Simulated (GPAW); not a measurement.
An input for GPAW 26.7.0 (Cs2AgBiBr6 (Fm-3m)):

```python
import json
import numpy as np
from gpaw.mpi import world
from gpaw.response.g0w0 import G0W0

gw = G0W0('full.gpw',
    filename='gw',
    kpts=[0, 1, 2],
    bands=(44, 48),
    ecut=39,
    nbands=195,
    integrate_gamma='WS',
    ppa=True)
gw.calculate()
res = {mode: {k: v for k, v in r.items() if k != 'sigma_eskwn'}
       for mode, r in gw.all_results.items()}

if world.rank == 0:
    with open('result.json', 'w') as f:
        json.dump(res, f, default=lambda x: x.tolist())
```

```sh
mpirun -n 8 gpaw python run.py
```

The stored states that it reads are on a 2×2×2 mesh. Symmetry: Fm-3m, No. 225, cubic system. Conventional cell: a = 11.232 Å, b = 11.232 Å, c = 11.232 Å, α = 90.00°, β = 90.00°, γ = 90.00°. Nearest to Cs lie 12 Br at 3.97 Å. Ag has 6 Br at 2.80 Å nearest. Nearest to Bi lie 6 Br at 2.81 Å. Br has 1 Ag at 2.80 Å and 1 Bi at 2.81 Å and 4 Cs at 3.97 Å nearest. Farther neighbours and most contacts between anions are not listed.

**Question.** How long will it take on 8 MPI ranks of Arm Neoverse V1, shared host, and how much memory?

It took 50 s; on shared hardware allow 25 s to 1.7 min. Peak host memory was 5.5 GiB.

The screening grows as filled bands × empty bands × pairs of k points, times the square of the screening basis for the matrix.

[Paths, hosts, dates, memory and timing lines, banners, echoed tables and standing remarks are left out of the program output.]

[Logs are printed without paths, hosts, clocks, repeated set-up lines and the standing remarks that a program may print on its own settings, such as how far it seeks lower states.]

[Runs of the session that timed out or met a known fault of the program may be left out.]

[Hosts, paths, dates, database ids (printed as entryN), source tags and the programs' standing remarks are cut or masked in the printed files.]
